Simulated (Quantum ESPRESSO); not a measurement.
## Mg (Magnesium): vibrational entropy S against temperature, fitted and tested on a withheld row

System: Mg (Magnesium), 2 Mg in the cell, space group P6_3/mmc. Cell as run: a = 3.151, b = 3.151, c = 5.041 Å, angles 90.0, 90.0, 120.0°, 2 atoms. From the study “Mg (Magnesium): phonons by linear response”.

Method: DFT LDA, scalar-relativistic, plane waves, PseudoDojo norm-conserving pseudopotentials (Quantum ESPRESSO 7.5). Settings shared by all rows: cutoff 84 Ry, 15×15×8 k-mesh, Marzari-Vanderbilt occupations, smearing width 0.02 Ry, 3×3×2 q-mesh, acoustic sum rule “crystal”, DOS mesh 16×16×9. These are harmonic frequencies at zero temperature: anharmonic shifts and linewidths and thermal expansion are left out.

Harmonic thermodynamic functions per atom, summed over the density of states scaled to three modes an atom; melting is ignored.

Results; the value marked ? is withheld:

| temperature (K) | vibrational entropy S (J/mol-atom/K) |
| --- | --- |
| 0 | 0.00 |
| 50 | 1.86 |
| 100 | 8.91 |
| 200 | 22.02 |
| 300 | 31.23 |
| 400 | 38.07 |
| 500 | 43.48 |
| 600 | ? |
| 700 | 51.74 |
| 800 | 55.04 |
| 900 | 57.95 |
| 1000 | 60.56 |

Q: Fit the rows given and predict the vibrational entropy S at temperature = 600 K.

**Law.** At high temperature the harmonic entropy is S = 3R [ln(T/θ₀) + 1] + b/T², with kθ₀ the geometric mean of ħω, so S − 3R ln T is a straight line in 1/T² (3R = 24.943 J/(mol K), T in K). Only rows from 300 K up are used. In symbols, S − 3R ln T = c0 + c1 (10⁴/T²), with vibrational entropy S in J/mol-atom/K.

**Fit.** Least squares on 7 rows: the means are 0.0388556 for 10⁴/T² and -111.541 for S − 3R ln T; the sums about the means are Sxx = 0.00819644 and Sxy = 0.0565834. So c1 = Sxy/Sxx = 6.9034 and c0 = -111.541 − c1 × 0.0388556 = -111.809.

| temperature (K) | 10⁴/T² | S − 3R ln T | computed | fit | computed − fit |
| --- | --- | --- | --- | --- | --- |
| 300 | 0.11111 | -111.0417 | 31.23 | 31.230 | 0.000 |
| 400 | 0.0625 | -111.3775 | 38.07 | 38.070 | 0.000 |
| 500 | 0.04 | -111.5335 | 43.48 | 43.481 | -0.001 |
| 700 | 0.020408 | -111.6662 | 51.74 | 51.738 | 0.002 |
| 800 | 0.015625 | -111.6969 | 55.04 | 55.036 | 0.004 |
| 900 | 0.012346 | -111.7249 | 57.95 | 57.951 | -0.001 |
| 1000 | 0.01 | -111.7429 | 60.56 | 60.563 | -0.003 |

The intercept is 3R (1 − ln θ₀), so θ₀ = exp(1 − c0/3R) = 240 K, or 167 cm⁻¹.

**Prediction.** At temperature = 600 K, 10⁴/T² = 0.027778, the fit gives S − 3R ln T = -111.6172, so the law predicts 47.944 J/mol-atom/K. The computed value is 47.95 J/mol-atom/K, within one unit of its last digit of the prediction. The row lies between fitted rows, so this is an interpolation.

Wall times in the study that this comes from, which may hold more runs than are used here (LDA, Mg, 2 atoms, k-mesh 15×15×8, cutoff 84 Ry, q-mesh 3×3×2), on shared hosts:

| program | run | hardware | wall time |
| --- | --- | --- | --- |
| Quantum ESPRESSO's ph.x | phonons by linear response | 8 MPI ranks of Arm Neoverse V2 | 43 min |
| Quantum ESPRESSO's matdyn.x | phonon density of states, Eliashberg function | 1 thread of Arm Neoverse V2 | 24 s |

Each time is that of one step. Some steps read the files of earlier runs, which need not all be listed here.

[Hosts, paths, dates, database ids (printed as entryN), source tags and the programs' standing remarks are cut or masked in the printed files.]
